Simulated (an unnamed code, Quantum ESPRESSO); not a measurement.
# ZrIr (Pm-3m): faulty phonon inputs

Wanted: the program's answer to mistakes in the inputs for ZrIr (Pm-3m).

Main program and level: Quantum ESPRESSO 7.5; DFT PBEsol, scalar-relativistic, plane waves, GBRV ultrasoft pseudopotentials.

### Step 1. The starting structure

It takes space group Pm-3m (No. 221, cubic). The conventional cell has a = 3.265 Å, b = 3.265 Å, c = 3.265 Å, α = 90.00°, β = 90.00°, γ = 90.00°. Nearest to Zr lie 8 Ir at 2.83 Å. Ir has 8 Zr at 2.83 Å nearest. Farther neighbours are not listed.

### Step 2. Ground state

Perturbation theory inherits every error of the wavefunctions, so the threshold is set near the limit of the arithmetic. Occupations are smeared.

scf.in reads:

```
&control
   calculation = 'scf'
   prefix = 'x'
   outdir = './tmp'
   pseudo_dir = './pseudo'
   tprnfor = .true.
   tstress = .true.
/
&system
   ibrav = 1
   celldm(1) = 6.17077561
   nat = 2
   ntyp = 2
   ecutwfc = 40.0
   ecutrho = 240.0
   occupations = 'smearing'
   smearing = 'mv'
   degauss = 0.02
/
&electrons
   conv_thr = 1.0d-12
   mixing_beta = 0.7
   electron_maxstep = 100
/
ATOMIC_SPECIES
 Zr     91.2240  Zr.upf
 Ir    192.2170  Ir.upf
ATOMIC_POSITIONS crystal
 Zr     0.500000000   0.500000000   0.500000000
 Ir     0.000000000   0.000000000   0.000000000
K_POINTS automatic
 12 12 12 0 0 0
```

Launch:

```bash
> OMP_NUM_THREADS=1 mpirun -n 4 pw.x -nk 4 -in scf.in > scf.out
```

The program printed:

```text
[banners, grids, parts of the stress and lines that vanish by symmetry left out]
Program PWSCF v.7.5
     bravais-lattice index     =            1
     lattice parameter (alat)  =       6.1708  a.u.
[...]
kinetic-energy cutoff     =      40.0000  Ry
     charge density cutoff     =     240.0000  Ry
     scf convergence threshold =      1.0E-12
[...]
Exchange-correlation= SLA  PW   PSX  PSC
                           (   1   4  10   8   0   0   0)
[...]
48 Sym. Ops., with inversion, found
[...]
number of k points=    84  Marzari-Vanderbilt smearing, width (Ry)=  0.0200
[...]
End of self-consistent calculation
[...]
the Fermi energy is    19.7587 ev
!    total energy              =    -280.90551566 Ry
[...]
convergence has been achieved in  19 iterations
[...]
atom    1 type  1   force =     0.00000000    0.00000000    0.00000000
     atom    2 type  2   force =     0.00000000    0.00000000    0.00000000
     Total force =     0.000000     Total SCF correction =     0.000000
[...]
total   stress  (Ry/bohr**3)                   (kbar)     P=       -2.76
[...]
XML data file, charge density, pseudopotentials, collected wavefunctions

   JOB DONE.
```

Wall time 10 s (4 MPI ranks of Arm Neoverse V1, shared host); 42 s of CPU time.

This step gave:

```yaml
volume_per_atom: 17.41 Å³
pressure: -0.2760 GPa
gap_on_the_k_mesh: 0 eV
```

The cell stands at -0.28 GPa, close enough for stiff modes, while soft ones can move.

### Step 3. Zone-centre response

At q = 0 one unit cell holds all displacements; symmetry groups them into irreducible representations that are solved one by one. With smeared occupations no response to a homogeneous field can be asked.

ph.in reads:

```
phonons
&inputph
   prefix = 'x'
   outdir = './tmp'
   fildyn = 'g.dyn'
   tr2_ph = 1.0d-18
   alpha_mix(1) = 0.4
   nmix_ph = 8
/
0.000000000 0.000000000 0.000000000
```

Launch:

```bash
> OMP_NUM_THREADS=1 mpirun -n 4 ph.x -nk 4 -in ph.in > ph.out
```

The program printed:

```text
[banners, grids, parts of the stress and lines that vanish by symmetry left out]
[banner, memory and clock lines left out]
Program PHONON v.7.5

     ./tmp/x.save/

     IMPORTANT: XC functional enforced from input :
     Exchange-correlation= PBESOL
                           (   1   4  10   8   0   0   0)
     Any further DFT definition will be discarded
     Please, verify this is what you really want

     G-vector sticks info

     Check: negative core charge=   -0.000002

     negative rho (up, down):  3.710E-01 0.000E+00
     Reading collected, re-writing distributed wavefunctions in ./tmp/

     Number and degeneracy of irreps per q-point
       N         xq(1)         xq(2)         xq(3)   N irreps
       1   0.000000000   0.000000000   0.000000000       2
        3   3

     Calculation of q =    0.0000000   0.0000000   0.0000000

     phonons

     bravais-lattice index     =            1
     lattice parameter (alat)  =       6.1708  a.u.
     unit-cell volume          =     234.9737 (a.u.)^3
     number of atoms/cell      =            2
     number of atomic types    =            2
     kinetic-energy cut-off    =      40.0000  Ry
     charge density cut-off    =     240.0000  Ry
     convergence threshold     =      1.0E-18
     beta                      =       0.4000
     number of iterations used =            8
     Exchange-correlation= PBESOL
                           (   1   4  10   8   0   0   0)

     celldm(1)=    6.17078  celldm(2)=    0.00000  celldm(3)=    0.00000
     celldm(4)=    0.00000  celldm(5)=    0.00000  celldm(6)=    0.00000

     crystal axes: (cart. coord. in units of alat)
               a(1) = (  1.0000  0.0000  0.0000 )
               a(2) = (  0.0000  1.0000  0.0000 )
               a(3) = (  0.0000  0.0000  1.0000 )

     reciprocal axes: (cart. coord. in units 2 pi/alat)
               b(1) = (  1.0000  0.0000  0.0000 )
               b(2) = (  0.0000  1.0000  0.0000 )
               b(3) = (  0.0000  0.0000  1.0000 )

     Atoms inside the unit cell:

     Cartesian axes

     site n.  atom      mass           positions (alat units)
        1  Zr     91.2240   tau(    1) = (    0.50000    0.50000    0.50000  )
        2  Ir    192.2170   tau(    2) = (    0.00000    0.00000    0.00000  )

     Computing dynamical matrix for
                    q = (   0.0000000   0.0000000   0.0000000 )

     49 Sym.Ops. (with q -> -q+G )

     G cutoff =  231.4893  (  14771 G-vectors)     FFT grid: ( 32, 32, 32)
     G cutoff =  154.3262  (   8121 G-vectors)  smooth grid: ( 25, 25, 25)

     number of k points=    84  Marzari-Vanderbilt smearing, width (Ry)=  0.0200
                       cart. coord. in units 2pi/alat
        k(    1) = (   0.0000000   0.0000000   0.0000000), wk =   0.0011574
        k(    2) = (   0.0000000   0.0000000   0.0833333), wk =   0.0069444
        k(    3) = (   0.0000000   0.0000000   0.1666667), wk =   0.0069444
        [... further k-points left out ...]

     PseudoPot. # 1 for Zr read from file:
     ./pseudo/Zr.upf
     Pseudo is Ultrasoft + core correction, Zval = 12.0
     Using radial grid of  887 points,  6 beta functions with:
                l(1) =   0
                l(2) =   0
                l(3) =   1
                l(4) =   1
                l(5) =   2
                l(6) =   2
     Q(r) pseudized with  6 coefficients,  rinner =    1.200   1.200   1.200
                                                       1.200   1.200

     PseudoPot. # 2 for Ir read from file:
     ./pseudo/Ir.upf
     Pseudo is Ultrasoft + core correction, Zval = 15.0
     Using radial grid of  983 points,  7 beta functions with:
                l(1) =   0
                l(2) =   0
                l(3) =   1
                l(4) =   1
                l(5) =   1
                l(6) =   2
                l(7) =   2
     Q(r) pseudized with  8 coefficients,  rinner =    1.400   1.400   1.400
                                                       1.400   1.400

     Mode symmetry, O_h (m-3m)  point group:

     Atomic displacements:
     There are    2 irreducible representations

     Representation     1      3 modes -  To be done

     Representation     2      3 modes -  To be done

     Alpha used in Ewald sum =   2.3000

     negative rho (up, down):  3.710E-01 0.000E+00

     Representation #   1 modes #   1   2   3

     Self-consistent Calculation
      thresh= 1.000E-02 alpha_mix =  0.400 |ddv_scf|^2 =  8.952E-06
      thresh= 2.992E-04 alpha_mix =  0.400 |ddv_scf|^2 =  1.147E-07
      thresh= 3.386E-05 alpha_mix =  0.400 |ddv_scf|^2 =  1.978E-08
      thresh= 1.406E-05 alpha_mix =  0.400 |ddv_scf|^2 =  8.735E-10
      thresh= 2.955E-06 alpha_mix =  0.400 |ddv_scf|^2 =  6.594E-12
      thresh= 2.568E-07 alpha_mix =  0.400 |ddv_scf|^2 =  4.738E-13
      thresh= 6.883E-08 alpha_mix =  0.400 |ddv_scf|^2 =  1.509E-14
      thresh= 1.228E-08 alpha_mix =  0.400 |ddv_scf|^2 =  2.877E-16
      thresh= 1.696E-09 alpha_mix =  0.400 |ddv_scf|^2 =  1.134E-17
      thresh= 3.367E-10 alpha_mix =  0.400 |ddv_scf|^2 =  2.196E-19

     End of self-consistent calculation

     Convergence has been achieved

     Representation #   2 modes #   4   5   6

     Self-consistent Calculation
      thresh= 1.000E-02 alpha_mix =  0.400 |ddv_scf|^2 =  3.581E-06
      thresh= 1.892E-04 alpha_mix =  0.400 |ddv_scf|^2 =  9.859E-08
      thresh= 3.140E-05 alpha_mix =  0.400 |ddv_scf|^2 =  9.726E-09
      thresh= 9.862E-06 alpha_mix =  0.400 |ddv_scf|^2 =  5.015E-10
      thresh= 2.239E-06 alpha_mix =  0.400 |ddv_scf|^2 =  1.885E-12
      thresh= 1.373E-07 alpha_mix =  0.400 |ddv_scf|^2 =  2.587E-13
      thresh= 5.086E-08 alpha_mix =  0.400 |ddv_scf|^2 =  3.977E-15
      thresh= 6.306E-09 alpha_mix =  0.400 |ddv_scf|^2 =  4.256E-17
      thresh= 6.524E-10 alpha_mix =  0.400 |ddv_scf|^2 =  5.290E-18
      thresh= 2.300E-10 alpha_mix =  0.400 |ddv_scf|^2 =  5.882E-20

     End of self-consistent calculation

     Convergence has been achieved

     Number of q in the star =    1
     List of q in the star:
          1   0.000000000   0.000000000   0.000000000

     Diagonalizing the dynamical matrix

     q = (    0.000000000   0.000000000   0.000000000 )

 **************************************************************************
     freq (    1) =      -0.230962 [THz] =      -7.704067 [cm-1]
     freq (    2) =      -0.230962 [THz] =      -7.704067 [cm-1]
     freq (    3) =      -0.230962 [THz] =      -7.704067 [cm-1]
     freq (    4) =       4.727354 [THz] =     157.687564 [cm-1]
     freq (    5) =       4.727354 [THz] =     157.687564 [cm-1]
     freq (    6) =       4.727354 [THz] =     157.687564 [cm-1]
 **************************************************************************

     Mode symmetry, O_h (m-3m)  point group:

     freq (   1-   3) =         -7.7  [cm-1]   --> T_1u G_15  G_4- I
     freq (   4-   6) =        157.7  [cm-1]   --> T_1u G_15  G_4- I
```

Run time: 97 s. Hardware: 4 MPI ranks; 6.5 min of CPU time.

Read from the output:

| Quantity | Value |
| --- | --- |
| largest acoustic frequency at the zone centre before the sum rule | -7.7 cm⁻¹ |
| highest optical zone-centre mode (no LO-TO term) | 157.7 cm⁻¹ |
| lowest optical zone-centre mode | 157.7 cm⁻¹ |

The acoustic modes at Γ come out as far as 7.7 cm⁻¹ from zero, where they should vanish, a small numerical error.

### Step 4. Linear response at Γ: a field response of a metal

It starts from a fresh copy of the ground state of step 2.

ph.in: that of step 3 with these lines changed.

```diff
@@ -4,4 +4,5 @@
    outdir = './tmp'
-   fildyn = 'g.dyn'
+   fildyn = 'b.dyn'
    tr2_ph = 1.0d-18
+   epsil = .true.
    alpha_mix(1) = 0.4
```

The program printed:

```text
[banner, memory and clock lines left out]
Program PHONON v.7.5

     ./tmp/x.save/

     IMPORTANT: XC functional enforced from input :
     Exchange-correlation= PBESOL
                           (   1   4  10   8   0   0   0)
     Any further DFT definition will be discarded
     Please, verify this is what you really want

     G-vector sticks info

     Check: negative core charge=   -0.000002

     negative rho (up, down):  3.710E-01 0.000E+00
     Reading collected, re-writing distributed wavefunctions in ./tmp/

 %%%%%%%%%%%%%%%%%%%%%%%%%%%%%%%%%%%%%%%%%%%%%%%%%%%%%%%%%%%%%%%%%%%%%%%%%%%%%%
     Error in routine phq_readin (1):
     no elec. field with metals
 %%%%%%%%%%%%%%%%%%%%%%%%%%%%%%%%%%%%%%%%%%%%%%%%%%%%%%%%%%%%%%%%%%%%%%%%%%%%%%

     stopping ...
[abort message of the MPI launcher left out]
[abort message of the MPI launcher left out]
```

Elapsed: 1.1 s, on 4 MPI ranks.

The program refused the input: “Error in routine phq_readin (1): no elec. field with metals”.

The fault: a field response of a metal.

A metal screens a static field, so ε∞ and Born charges aren't defined; the key has to go.

### Step 5. What came out

| Quantity | Value |
| --- | --- |
| A field response of a metal (ph.x) | refused: Error in routine phq_readin (1): no elec. field with metals |

What this shows: An error message ends the chain for a field response of a metal.

[Host names and launcher messages were left out of these logs when they were recorded.]

[Logs are printed without paths, hosts, clocks, repeated set-up lines and the standing remarks that a program may print on its own settings, such as how far it seeks lower states.]

[Hosts, paths, dates, database ids (printed as entryN), source tags and the programs' standing remarks are cut or masked in the printed files.]
